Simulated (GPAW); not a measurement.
## Dielectric function and optical constants of BeS

Wanted: where BeS starts to absorb, how strongly, and its refractive index. The cell comes from an older database entry, whose edges can differ from later determinations, mostly by under a per cent.

Program: GPAW 26.7.0. Level of theory: DFT, PBE, plane-wave PAW (GPAW data sets), scalar-relativistic, RPA, optical limit. Results are calculated unless marked as measured.

The database entry behind the starting cell differs from later determinations by our own check (0.1 to 0.3 % short, probably kX units), so it need not match the best structure at ambient conditions.

## Step 1: Starting point

Symmetry: F-43m, No. 216, cubic system. Conventional cell: a = 4.850 Å, b = 4.850 Å, c = 4.850 Å, α = 90.00°, β = 90.00°, γ = 90.00°. Nearest to S lie 4 Be at 2.10 Å. Nearest to Be lie 4 S at 2.10 Å. Farther neighbours and most contacts between anions are not listed.

As a file:

```cif
data_structure
_symmetry_space_group_name_H-M 'F-43m'
_symmetry_Int_Tables_number 216
_cell_length_a 4.8500
_cell_length_b 4.8500
_cell_length_c 4.8500
_cell_angle_alpha 90.000
_cell_angle_beta 90.000
_cell_angle_gamma 90.000
_cell_volume 114.08
loop_
_atom_site_label
_atom_site_type_symbol
_atom_site_symmetry_multiplicity
_atom_site_Wyckoff_symbol
_atom_site_fract_x
_atom_site_fract_y
_atom_site_fract_z
_atom_site_occupancy
S1 S 4 c 0.25000 0.25000 0.25000 1
Be1 Be 4 a 0.00000 0.00000 0.00000 1
```

## Step 2: Dielectric function, RPA

Local fields let the induced charge screen the field inside the cell, which as a rule lowers ε, most along directions where the density is uneven.

Contents of df.py:

```python
from gpaw.response.df import DielectricFunction

df = DielectricFunction('full.gpw', frequencies={'type': 'nonlinear', 'domega0': 0.03, 'omega2': 8},
                        ecut=50,
                        eta=0.15,
                        nbands=20,
                        txt='df.txt')
for direction in ['x']:
    df.get_dielectric_function(xc='RPA', direction=direction, filename=f'df_{direction}.csv')
```

Command:

```
$ OMP_NUM_THREADS=1 python df.py
```

Numbers of over 12 decimals in the logs are rounded to 6 here.

Log:

```text
Using integrator: PointIntegrator
NonLinearFrequencyDescriptor(from 0.000 to 47.253 eV, 458 points)
Nonperiodic BCs:  [False False False]
Using integrator: PointIntegrator
NonLinearFrequencyDescriptor(from 0.000 to 47.253 eV, 458 points)
Nonperiodic BCs:  [False False False]

Calculating chi0 body with:
    Ground state adapter containing:
    Number of spins: 1
    Number of kpoints: 1728
    Number of irreducible kpoints: 72
    Number of completely occupied states: 4
    Number of partially occupied states: 4

    Linear response parametrization:
    q_c: [0.0, 0.0, 0.0]
    Number of frequency points: 458
    Planewave cutoff: 50.0
    Number of bands: 20
    Number of planewaves: 15
    Broadening (eta): 0.15

Integrating chi0 body.

Symmetries of q_c:
    Direct symmetries (Uq -> q): 24
    Indirect symmetries (TUq -> q): 24
In total 48 allowed symmetries.

72 groups of equivalent kpoints. 95.833333% reduction.

Integral kind: spectral function

Calculating chi0 optical extensions with:
    Ground state adapter containing:
    Number of spins: 1
    Number of kpoints: 1728
    Number of irreducible kpoints: 72
    Number of completely occupied states: 4
    Number of partially occupied states: 4

    Linear response parametrization:
    Number of frequency points: 458
    Planewave cutoff: 50.0
    Number of bands: 20
    Number of planewaves: 15
    Broadening (eta): 0.15
Integrating chi0 head and wings.

Symmetries of q_c:
    Direct symmetries (Uq -> q): 24
    Indirect symmetries (TUq -> q): 24
In total 48 allowed symmetries.

72 groups of equivalent kpoints. 95.833333% reduction.

Integral kind: spectral function wings
```

The job ended after 3.1 s (1 thread of Arm Neoverse V2, shared host; peak memory 0.17 GiB).

This step gave:

- electronic dielectric constant ε∞, mean over x, y and z (by symmetry where fewer were run): 4.943
- main peak of Im epsilon, first axis: 6.914 eV

Some rows of df_x.csv (energy; Re and Im without local fields; Re and Im with them):

```text
0.000000, 5.665560, 0.000000, 4.943275, -0.000000
0.429336, 5.681082, 0.010907, 4.955623, 0.008676
0.878195, 5.731288, 0.022853, 4.995546, 0.018166
1.347938, 5.823813, 0.036645, 5.069058, 0.029096
1.840057, 5.970566, 0.053538, 5.185481, 0.042434
2.356191, 6.190672, 0.075667, 5.359724, 0.059821
2.898142, 6.516500, 0.107036, 5.616880, 0.084323
3.467895, 7.007350, 0.156167, 6.002666, 0.122436
4.067647, 7.785950, 0.244768, 6.611116, 0.190630
4.699832, 9.164333, 0.448208, 7.679686, 0.345830
5.367152, 12.362274, 1.343329, 10.130663, 1.022607
6.072622, 14.531078, 9.142492, 11.850385, 6.892946
6.819608, 7.637894, 18.796295, 7.104849, 14.266034
7.611886, -2.661283, 15.349942, 0.303777, 11.860005
8.453705, -5.003674, 6.995023, -3.129105, 6.648383
9.349861, -2.847890, 6.187047, -0.901308, 5.439644
10.305790, -3.634585, 2.525238, -2.977532, 3.032997
11.327680, -1.350557, 2.716137, -0.604774, 2.270439
12.422601, -1.904090, 1.644371, -1.298330, 1.926781
13.598673, -1.548710, 1.053903, -1.199940, 1.483045
```

Values under the direct gap are tails of Lorentzian lines. The Im ε, E ∥ x by photon energy; read off at these points:

| photon energy (eV) | Im ε, E ∥ x |
| --- | --- |
| 0.00 | 0 |
| 0.50 | 0.0101 |
| 1.00 | 0.0209 |
| 1.50 | 0.0330 |
| 2.00 | 0.0474 |
| 2.50 | 0.0656 |
| 3.00 | 0.0900 |
| 3.50 | 0.125 |
| 4.00 | 0.181 |
| 4.50 | 0.280 |
| 5.00 | 0.508 |
| 5.50 | 1.54 |
| 6.00 | 6.41 |
| 6.50 | 11.2 |
| 6.93 | 14.8 |
| 7.00 | 14.1 |
| 7.50 | 11.7 |
| 8.00 | 8.31 |
| 8.50 | 6.16 |
| 9.00 | 5.00 |
| 9.50 | 5.69 |
| 10.00 | 4.47 |
| 10.50 | 2.35 |
| 11.00 | 1.87 |
| 11.50 | 2.64 |
| 12.00 | 2.46 |
| 12.50 | 1.81 |
| 13.00 | 1.55 |
| 13.50 | 1.72 |

Re ε, E ∥ x against photon energy:

```
photon energy (eV)  Re ε, E ∥ x
               0.0         4.94
               0.5         4.96
               1.0         5.01
               1.5         5.10
               2.0         5.23
               2.5         5.42
               3.0         5.68
               3.5         6.03
               4.0         6.53
               4.5         7.27
               5.0         8.50
               5.5         11.0
               6.0         12.0
               6.5         10.6
               7.0         2.94
               7.5         1.44
               8.0        -1.89
               8.5        -3.04
               9.0        -1.32
               9.5        -1.26
              10.0        -3.06
              10.5        -2.50
              11.0        -1.23
              11.5       -0.824
              12.0        -1.14
              12.5        -1.32
              13.0       -0.684
              13.5        -1.19
```

The loss function −Im 1/ε at q → 0, E ∥ x has structure finer than the step of the table below, so its rows give means over 0.5 eV, whole bins alone (the curve runs from 0 to 14.0 eV). Peaks (eV: height): 11.25: 0.431, 13.00: 0.540.

Values under the direct gap are tails of Lorentzian lines. Loss function −Im 1/ε at q → 0, E ∥ x against energy loss; means over each step:

```
energy loss (eV)  loss function −Im 1/ε at q → 0, E ∥ x
             0.5                                 4.1e-4
             1.0                                 8.3e-4
             1.5                                0.00127
             2.0                                0.00173
             2.5                                0.00223
             3.0                                0.00280
             3.5                                0.00345
             4.0                                0.00424
             4.5                                0.00532
             5.0                                0.00710
             5.5                                 0.0137
             6.0                                 0.0331
             6.5                                 0.0470
             7.0                                 0.0693
             7.5                                 0.0854
             8.0                                  0.108
             8.5                                  0.138
             9.0                                  0.187
             9.5                                  0.167
            10.0                                  0.153
            10.5                                  0.205
            11.0                                  0.366
            11.5                                  0.364
            12.0                                  0.339
            12.5                                  0.378
            13.0                                  0.507
            13.5                                  0.419
```

The refractive index n and extinction k by photon energy:

```
photon energy (eV)      n        k
               0.0   2.22        0
               0.5   2.23  0.00227
               1.0   2.24  0.00466
               1.5   2.26  0.00730
               2.0   2.29   0.0104
               2.5   2.33   0.0141
               3.0   2.38   0.0189
               3.5   2.46   0.0255
               4.0   2.56   0.0353
               4.5   2.70   0.0520
               5.0   2.92   0.0870
               5.5   3.33    0.232
               6.0   3.58    0.895
               6.5   3.61     1.55
               7.0   2.95     2.40
               7.5   2.57     2.27
               8.0   1.82     2.28
               8.5   1.38     2.23
               9.0   1.39     1.80
               9.5   1.51     1.88
              10.0   1.09     2.06
              10.5  0.682     1.72
              11.0  0.709     1.32
              11.5  0.985     1.34
              12.0  0.887     1.39
              12.5  0.677     1.33
              13.0  0.710     1.09
              13.5  0.671     1.28
```

Table of reflectivity at normal incidence, E ∥ x by photon energy; read off at these points:

| photon energy (eV) | reflectivity at normal incidence, E ∥ x (%) |
| --- | --- |
| 0.000 | 14.4 |
| 0.250 | 14.4 |
| 0.500 | 14.5 |
| 0.750 | 14.5 |
| 1.000 | 14.6 |
| 1.250 | 14.8 |
| 1.500 | 14.9 |
| 1.750 | 15.1 |
| 2.000 | 15.3 |
| 2.250 | 15.6 |
| 2.500 | 15.9 |
| 2.750 | 16.3 |
| 3.000 | 16.7 |
| 3.250 | 17.2 |
| 3.500 | 17.7 |
| 3.750 | 18.4 |
| 4.000 | 19.1 |
| 4.250 | 20.0 |
| 4.500 | 21.1 |
| 4.750 | 22.4 |
| 5.000 | 24.0 |
| 5.250 | 26.1 |
| 5.500 | 29.1 |
| 5.750 | 32.4 |
| 6.000 | 34.3 |
| 6.250 | 36.0 |
| 6.500 | 38.9 |
| 6.750 | 41.7 |
| 7.000 | 44.8 |
| 7.250 | 41.4 |
| 7.500 | 42.6 |
| 7.750 | 47.1 |
| 7.847 | 47.8 |
| 8.000 | 44.7 |
| 8.250 | 45.3 |
| 8.454 | 48.4 |
| 8.500 | 48.0 |
| 8.750 | 40.3 |
| 9.000 | 38.0 |
| 9.250 | 35.6 |
| 9.500 | 38.6 |
| 9.750 | 45.3 |
| 10.000 | 49.4 |
| 10.250 | 53.2 |
| 10.376 | 54.0 |
| 10.500 | 52.9 |
| 10.750 | 48.3 |
| 11.000 | 39.1 |
| 11.250 | 29.7 |
| 11.500 | 31.3 |
| 11.750 | 34.4 |
| 12.000 | 35.4 |
| 12.250 | 40.0 |
| 12.500 | 41.0 |
| 12.750 | 38.4 |
| 13.000 | 30.9 |
| 13.250 | 30.3 |
| 13.500 | 39.5 |
| 13.750 | 42.8 |

At chosen wavelengths:

```csv
wavelength (nm),n,k,R (%),1/α
1064,2.24,0.005,14.7,15 µm
633,2.28,0.010,15.3,5.0 µm
532,2.31,0.013,15.7,3.3 µm
450,2.35,0.016,16.3,2.2 µm
405,2.39,0.020,16.8,1.6 µm
365,2.44,0.024,17.5,1.2 µm
248,2.92,0.087,24.0,227 nm
```

Below the direct gap, k and the depth come from the tails of the Lorentzian lines, not from transitions.

Rows near the edge hang on the gap, which this functional as a rule makes too small, and phonon-assisted absorption is left out.

## Step 3: What came out

```
electronic dielectric constant ε∞, mean over x, y and z (by symmetry where fewer were run) (RPA) : 4.94
main peak of Im epsilon, first axis                                                              : 6.91 eV
```

What this shows: At this level (PBE, RPA) BeS has ε∞ = 4.94 and n = 2.23 at 1550 nm, and Im ε peaks at 6.9 eV. Local fields change the static value along x from 5.67 to 4.94 (-13 %). Distinct maxima of Im ε, read by a parabola through the highest points, lie at 6.91 eV (15), 7.60 eV (12), 9.65 eV (5.9) and 11.53 eV (2.7). Excitons and phonon-assisted transitions are missing; PBE gaps are as a rule too small, which pulls the onset down and ε∞ up. The sum runs over mesh points, so small or evenly spaced maxima can still be ripples of the mesh.

[Machine, clock and banner lines and Python warnings are left out of the logs.]

[Logs are printed without paths, hosts, clocks, repeated set-up lines and the standing remarks that a program may print on its own settings, such as how far it seeks lower states.]

[Hosts, paths, dates, database ids (printed as entryN), source tags and the programs' standing remarks are cut or masked in the printed files.]
